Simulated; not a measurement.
# Quasiparticle gap of SiS2 (layers cut from the bulk crystal), part 3 of 3

Aim: the quasiparticle gap of SiS2 (layers cut from the bulk crystal), starting from PBEsol.

PBEsol, then G0W0 on it, plane waves, PAW. Known limits of the many-body steps: finite bands, screening cutoff and k mesh; no spin-orbit coupling in G0W0; screening cutoff under 40 eV in some runs; crude mesh.

So far. Step 3 (The PBEsol band structure): Over mesh and path the gap is 3.161 eV, from k = (0.500, 0.350, 0.000) to k = (0.000, 0.450, 0.000). The least direct gap found is 3.363 eV, at k = (0.000, 0.450, 0.000). On the 2×4×1 mesh alone the same run gives 3.220 eV, so that mesh misses an edge of PBEsol: 3.220 − 3.161 = +0.059 eV. Step 4 (One-shot GW): Over all 4 irreducible mesh points the G0W0 gap is 5.310 eV, from k = Γ to k = (0.000, -0.500, 0.000). The PBEsol gap of this run on the mesh is 3.230 eV.

### 5. Spin-orbit coupling

This run has two-component orbitals with spin-orbit coupling.

This step: DFT, PBEsol with spin-orbit coupling, plane waves, PAW; PAW set soft_1.

input.yaml reads:

```yaml
crystal:
  lattice:
    - [7.535105924, 0.0, 0.0]
    - [0.0, 5.7924279103, 0.0]
    - [0.0, 0.0, 29.6]
  atoms:
    - { symbol: S, position: [0.6343013665, 0.0065079248, 0.4462796745] }
    - { symbol: S, position: [0.8656986335, 0.5065079248, 0.4462796745] }
    - { symbol: S, position: [0.1152475118, 0.9884982875, 0.4544088449] }
    - { symbol: S, position: [0.3847524882, 0.4884982875, 0.4544088449] }
    - { symbol: Si, position: [0.864458159, 0.8471403205, 0.4739566367] }
    - { symbol: Si, position: [0.635541841, 0.3471403205, 0.4739566367] }
    - { symbol: Si, position: [0.364458159, 0.5241198995, 0.5260433633] }
    - { symbol: Si, position: [0.135541841, 0.0241198995, 0.5260433633] }
    - { symbol: S, position: [0.8847524882, 0.8827619325, 0.5455911551] }
    - { symbol: S, position: [0.6152475118, 0.3827619325, 0.5455911551] }
    - { symbol: S, position: [0.1343013665, 0.3647522952, 0.5537203255] }
    - { symbol: S, position: [0.3656986335, 0.8647522952, 0.5537203255] }
  periodic: [true, true, false]
kpoints:
  mp_grid: { grid: [2, 4, 1] }
  band_path:
    path:
      - [0.0, 0.0, 0.0]
      - [0.5, 0.0, 0.0]
      - [0.5, 0.5, 0.0]
      - [0.0, 0.5, 0.0]
      - [0.5, 0.35, 0.0]
      - [0.0, 0.45, 0.0]
    npoints: 1
hamiltonian:
  xc: pbesol
  pseudopotentials: { kind: paw_fr, paw: { folder: soft_1 }, xc_functional: pbe }
scf:
  occupations: { method: fixed }
  n_extra_bands: 16
magnetization:
  noncollinear: true
  spin_orbit: true
output:
  eigenvalues: true
  forces: true
  stress: true
```

On the command line:

```console
dft run input.yaml --threads 4 --pin off --max-ram 17510MiB --backend cpu --events-out ev --progress --plain --runs-dir out
```

Numbers of over 12 decimals in the logs are rounded to 6 here.

The log of the run:

```text
[...]
non-collinear run that drives no moment, with spin-orbit: no starting moment large enough to seed its density (crystal.atoms[].spin), no starting occupations that ask for one, no magnetisation constraint and no magnetic field, so the semilocal B_xc is pinned to zero
Crystal: 12 atoms, lattice volume = 1291.938 Å³
Basis set: ecut = 420 eV, 25253 PW (Γ), exchange–correlation on 108×80×400 points (8 copies of the dense FFT grid, shifted against one another)
Bands: 80, of which v1, the nominal top of the filled ones, is band 64 counted from 1 (63 counted from 0)
Symmetry: 4 space group operations + 4 with time reversal
[...]
k-points: 6 of 8
Projection manifold: j_resolved (fully-relativistic pseudo-atomic orbitals)
[...]
SCF iter   1: F=—  HF=-9574.888183 eV  |F-HF|=—  |Δ(HF+E_count)|=         —  Δρ=2.01e-2  dr2=5.61e0  dr2_m=0.00e0 (ungated)  ethr=3.10e-3  |M|=0.00e0 ∫|m|=0.00e0 μB  |m|>n=0.0e0 m-floor=0.0e0 τ_xc=0.0e0  β_m=0.30  ⟨swp⟩=8.8  Hψ=1644  notcnv=0  defer=62
[...]
spin=Noncollinear: Resta preconditioning applied to the charge; magnetization (m_x, m_y, m_z) channels mix plain (no charge-response kernel on spin).
SCF iter   2: F=—  HF=-9573.582591 eV  |F-HF|=—  |Δ(HF+E_count)|=    1.31e0  Δρ=1.27e-2  dr2=1.83e0  dr2_m=0.00e0 (ungated)  ethr=3.10e-3  |M|=0.00e0 ∫|m|=0.00e0 μB  |m|>n=0.0e0 m-floor=0.0e0 τ_xc=0.0e0  β_m=0.49  ⟨swp⟩=3.0  Hψ=477  notcnv=0  defer=58
[...]
site 11: m = (+0.0000, +0.0000, +0.0000) μB, |m| = 0.0000 μB  (R = 0.88 Å)
Free energy (F): -9573.033447 eV
[...]
Internal energy: -9573.033447 eV  (E = F + TS)
E sigma→0 (E₀):  -9573.033447 eV
Fermi energy:    -6.474711 eV
[...]
--- Forces (eV/Å), atoms counted from 1 ---
  atom   1  S      0.00224919    -0.00041988    -0.03584910
  atom   2  S     -0.00224919    -0.00041988    -0.03584910
  atom   3  S     -0.00030474     0.00114888    -0.03141719
  atom   4  S      0.00030474     0.00114888    -0.03141719
  atom   5  Si    -0.00092100     0.00230729    -0.01988630
  atom   6  Si     0.00092100     0.00230729    -0.01988630
  atom   7  Si    -0.00092100    -0.00230729     0.01988630
  atom   8  Si     0.00092100    -0.00230729     0.01988630
  atom   9  S      0.00030474    -0.00114888     0.03141719
  atom  10  S     -0.00030474    -0.00114888     0.03141719
  atom  11  S      0.00224919     0.00041988     0.03584910
  atom  12  S     -0.00224919     0.00041988     0.03584910
  max |Σ_I F_I| component: 2.78e-17 eV/Å
--- 2D stress c σ (N/m, compression-positive) ---
        0.656280       0.000000       0.000000
        0.000000       0.666793       0.000000
        0.000000       0.000000       0.000000
  P = ½ c Tr σ = 0.6615 N/m
--- Band table (eV; the first three rows and the last of 6) ---
  k-point 0: bands = [... 60 lower, -6.6434, -6.6434, -6.4975, -6.4975, -3.1043, -3.1043, -2.8668, -2.8668, ... 12 higher]
  k-point 1: bands = [... 60 lower, -6.7653, -6.7653, -6.7359, -6.7359, -3.0132, -3.0132, -2.8026, -2.8026, ... 12 higher]
  k-point 2: bands = [... 60 lower, -6.6319, -6.6319, -6.6319, -6.6319, -3.2583, -3.2583, -3.2583, -3.2583, ... 12 higher]
  k-point 5: bands = [... 60 lower, -6.4925, -6.4925, -6.4879, -6.4879, -2.4532, -2.4532, -2.4459, -2.4459, ... 12 higher]
  ° read free of the cell's end (the report's vacuum.weakly_bound_levels)
[key lines of the parts left out:]
SCF converged after 9 iterations
Magnetization: |M| = 0.0000 μB,  M = (+0.0000, +0.0000, +0.0000) μB
```

Wall time 65 s (4 threads of Intel Xeon 6975P-C (Granite Rapids), shared host); peak memory 5.5 GiB.

Numbers from this step:

- gap: 3.160 eV
- valence top at: k = (0.500, 0.350, 0.000)
- conduction bottom at: k = (0.000, 0.450, 0.000)
- least direct gap: 3.362 eV
- cell height: 29.60 Å
- thickness between outer atoms: 3.180 Å
- ionisation potential (top face): 6.427 eV
- electron affinity (top face): 3.268 eV

Over mesh and listed points the gap is 3.160 eV, from k = (0.500, 0.350, 0.000) to k = (0.000, 0.450, 0.000). The least direct gap found is 3.362 eV, at k = (0.000, 0.450, 0.000). On the 2×4×1 mesh alone the same run gives 3.216 eV, so that mesh misses an edge of PBEsol+SOC: 3.216 − 3.160 = +0.056 eV. PBEsol+SOC against PBEsol: 3.160 − 3.161 = −0.001 eV, with the same mesh, set of files (read in its fully relativistic form for the spin-orbit run) and cutoff, and both edges at the same k points. The spin-orbit run sees mesh and listed points alone, so its gap is an upper bound: the coupling can move an edge off these points, and the change over the zone, its sign included where it is small, is not known.

### 6. The runs together

Each gap is the least one over the points named; times are wall times on shared hosts, not benchmarks. A G0W0 time includes the run's own self-consistent start. Runs with listed points see these and the mesh alone, so an edge that moves elsewhere is missed. Rows marked * are further runs, not shown as steps, whose inputs differ from the G0W0 step on the same start in the columns given; solver thresholds can differ too.

```tsv
level	mesh	files, cutoff	bands summed, screening	points	gap (eV)	valence top	conduction bottom	least direct gap (eV)	time
PBEsol	2×4×1	soft_1 PAW, 420 eV	-	mesh and path	3.161	(0.500, 0.350, 0.000)	(0.000, 0.450, 0.000)	3.363	22 s
PBEsol+SOC	2×4×1	soft_1 PAW, 420 eV	-	mesh and listed points	3.160	(0.500, 0.350, 0.000)	(0.000, 0.450, 0.000)	3.362	65 s
G0W0@PBEsol*	2×2×1	soft_1 PAW, 420 eV	466, 28 eV	all 4 irreducible mesh points	5.291	Γ	(0.000, -0.500, 0.000)	5.375	85 s
G0W0@PBEsol	2×2×1	soft_1 PAW, 420 eV	1069, 50 eV	all 4 irreducible mesh points	5.310	Γ	(0.000, -0.500, 0.000)	5.396	6.2 min
```

### 7. What came out

- PBEsol gap over mesh and path: 3.161 eV, from k = (0.500, 0.350, 0.000) to k = (0.000, 0.450, 0.000)
- G0W0@PBEsol gap over all 4 irreducible mesh points: 5.310 eV, from k = Γ to k = (0.000, -0.500, 0.000)
- PBEsol+SOC gap over mesh and listed points: 3.160 eV
- GW settings: 2×2×1 mesh, 1037 empty bands, screening to 50 eV, PAW set soft_1 files
- known limits: finite bands, screening cutoff and k mesh; no spin-orbit coupling in G0W0; screening cutoff under 40 eV in some runs; crude mesh

Over all 4 irreducible mesh points the G0W0 gap is 5.310 eV, from k = Γ to k = (0.000, -0.500, 0.000). The PBEsol gap of this run on the mesh is 3.230 eV. Other states bound it: the two that bound the G0W0 gap lie 3.236 eV apart in PBEsol, so state for state the correction is 5.310 − 3.236 = +2.074 eV, while gap against gap it is 5.310 − 3.230 = +2.080 eV. The valence state moves by −7.344 − (−6.494) = −0.850 eV and the conduction state by −2.034 − (−3.257) = +1.223 eV, on the run's own scale; with 466 bands the edge states move by −0.611 and +1.444 eV, so the split between the edges depends on the bands and cutoff. Over mesh and path, PBEsol puts the valence top at k = (0.500, 0.350, 0.000) and conduction bottom at k = (0.000, 0.450, 0.000), where no G0W0 correction was computed. The G0W0 gap over the whole zone is therefore not known from this run; at its settings it can only be equal to or under the 5.310 eV found, and no correction is carried over from another point. For the start itself the gap is 3.161 eV over mesh and path and 3.230 eV on the mesh of the G0W0 run, in runs that differ in mesh (2×4×1 and 2×2×1). From 466 bands and 28 eV to 1069 bands and 50 eV the gap moves by 5.310 − 5.291 = +0.019 eV; bands and screening cutoff rise together, so their parts are not told apart. Two runs can't test a law of convergence, so the limit is not known. PBEsol+SOC against PBEsol: 3.160 − 3.161 = −0.001 eV, with the same mesh, set of files (read in its fully relativistic form for the spin-orbit run) and cutoff, and both edges at the same k points. The spin-orbit run sees mesh and listed points alone, so its gap is an upper bound: the coupling can move an edge off these points, and the change over the zone, its sign included where it is small, is not known. What spin-orbit coupling does to the G0W0 levels was not computed, so no sum with the G0W0 gap is formed. The G0W0 runs are scalar-relativistic. No pair of G0W0 runs that differ in the mesh alone is shown (2×2×1 is a supercell whose nearest images lie 12 Å apart), so the error from the mesh is not known here. G0W0 is shown with one set of atomic data (soft_1 PAW), so the error from the files is not known here. A screening cutoff under 40 eV is crude: G0W0@PBEsol with 466 bands at 28 eV. The 2×2×1 mesh is crude for this cell: the images of its supercell lie only 12 Å apart.

[Paths, hosts, dates, memory and timing lines, banners, echoed tables and standing remarks are left out of the program output.]

[Logs are printed without paths, hosts, clocks, repeated set-up lines and the standing remarks that a program may print on its own settings, such as how far it seeks lower states.]

[Runs of the session that timed out or met a known fault of the program may be left out.]

[Cells called generated may have been cut or substituted from an entry of the Crystallography Open Database or the Materials Project.]

[Hosts, paths, dates, database ids (printed as entryN), source tags and the programs' standing remarks are cut or masked in the printed files.]
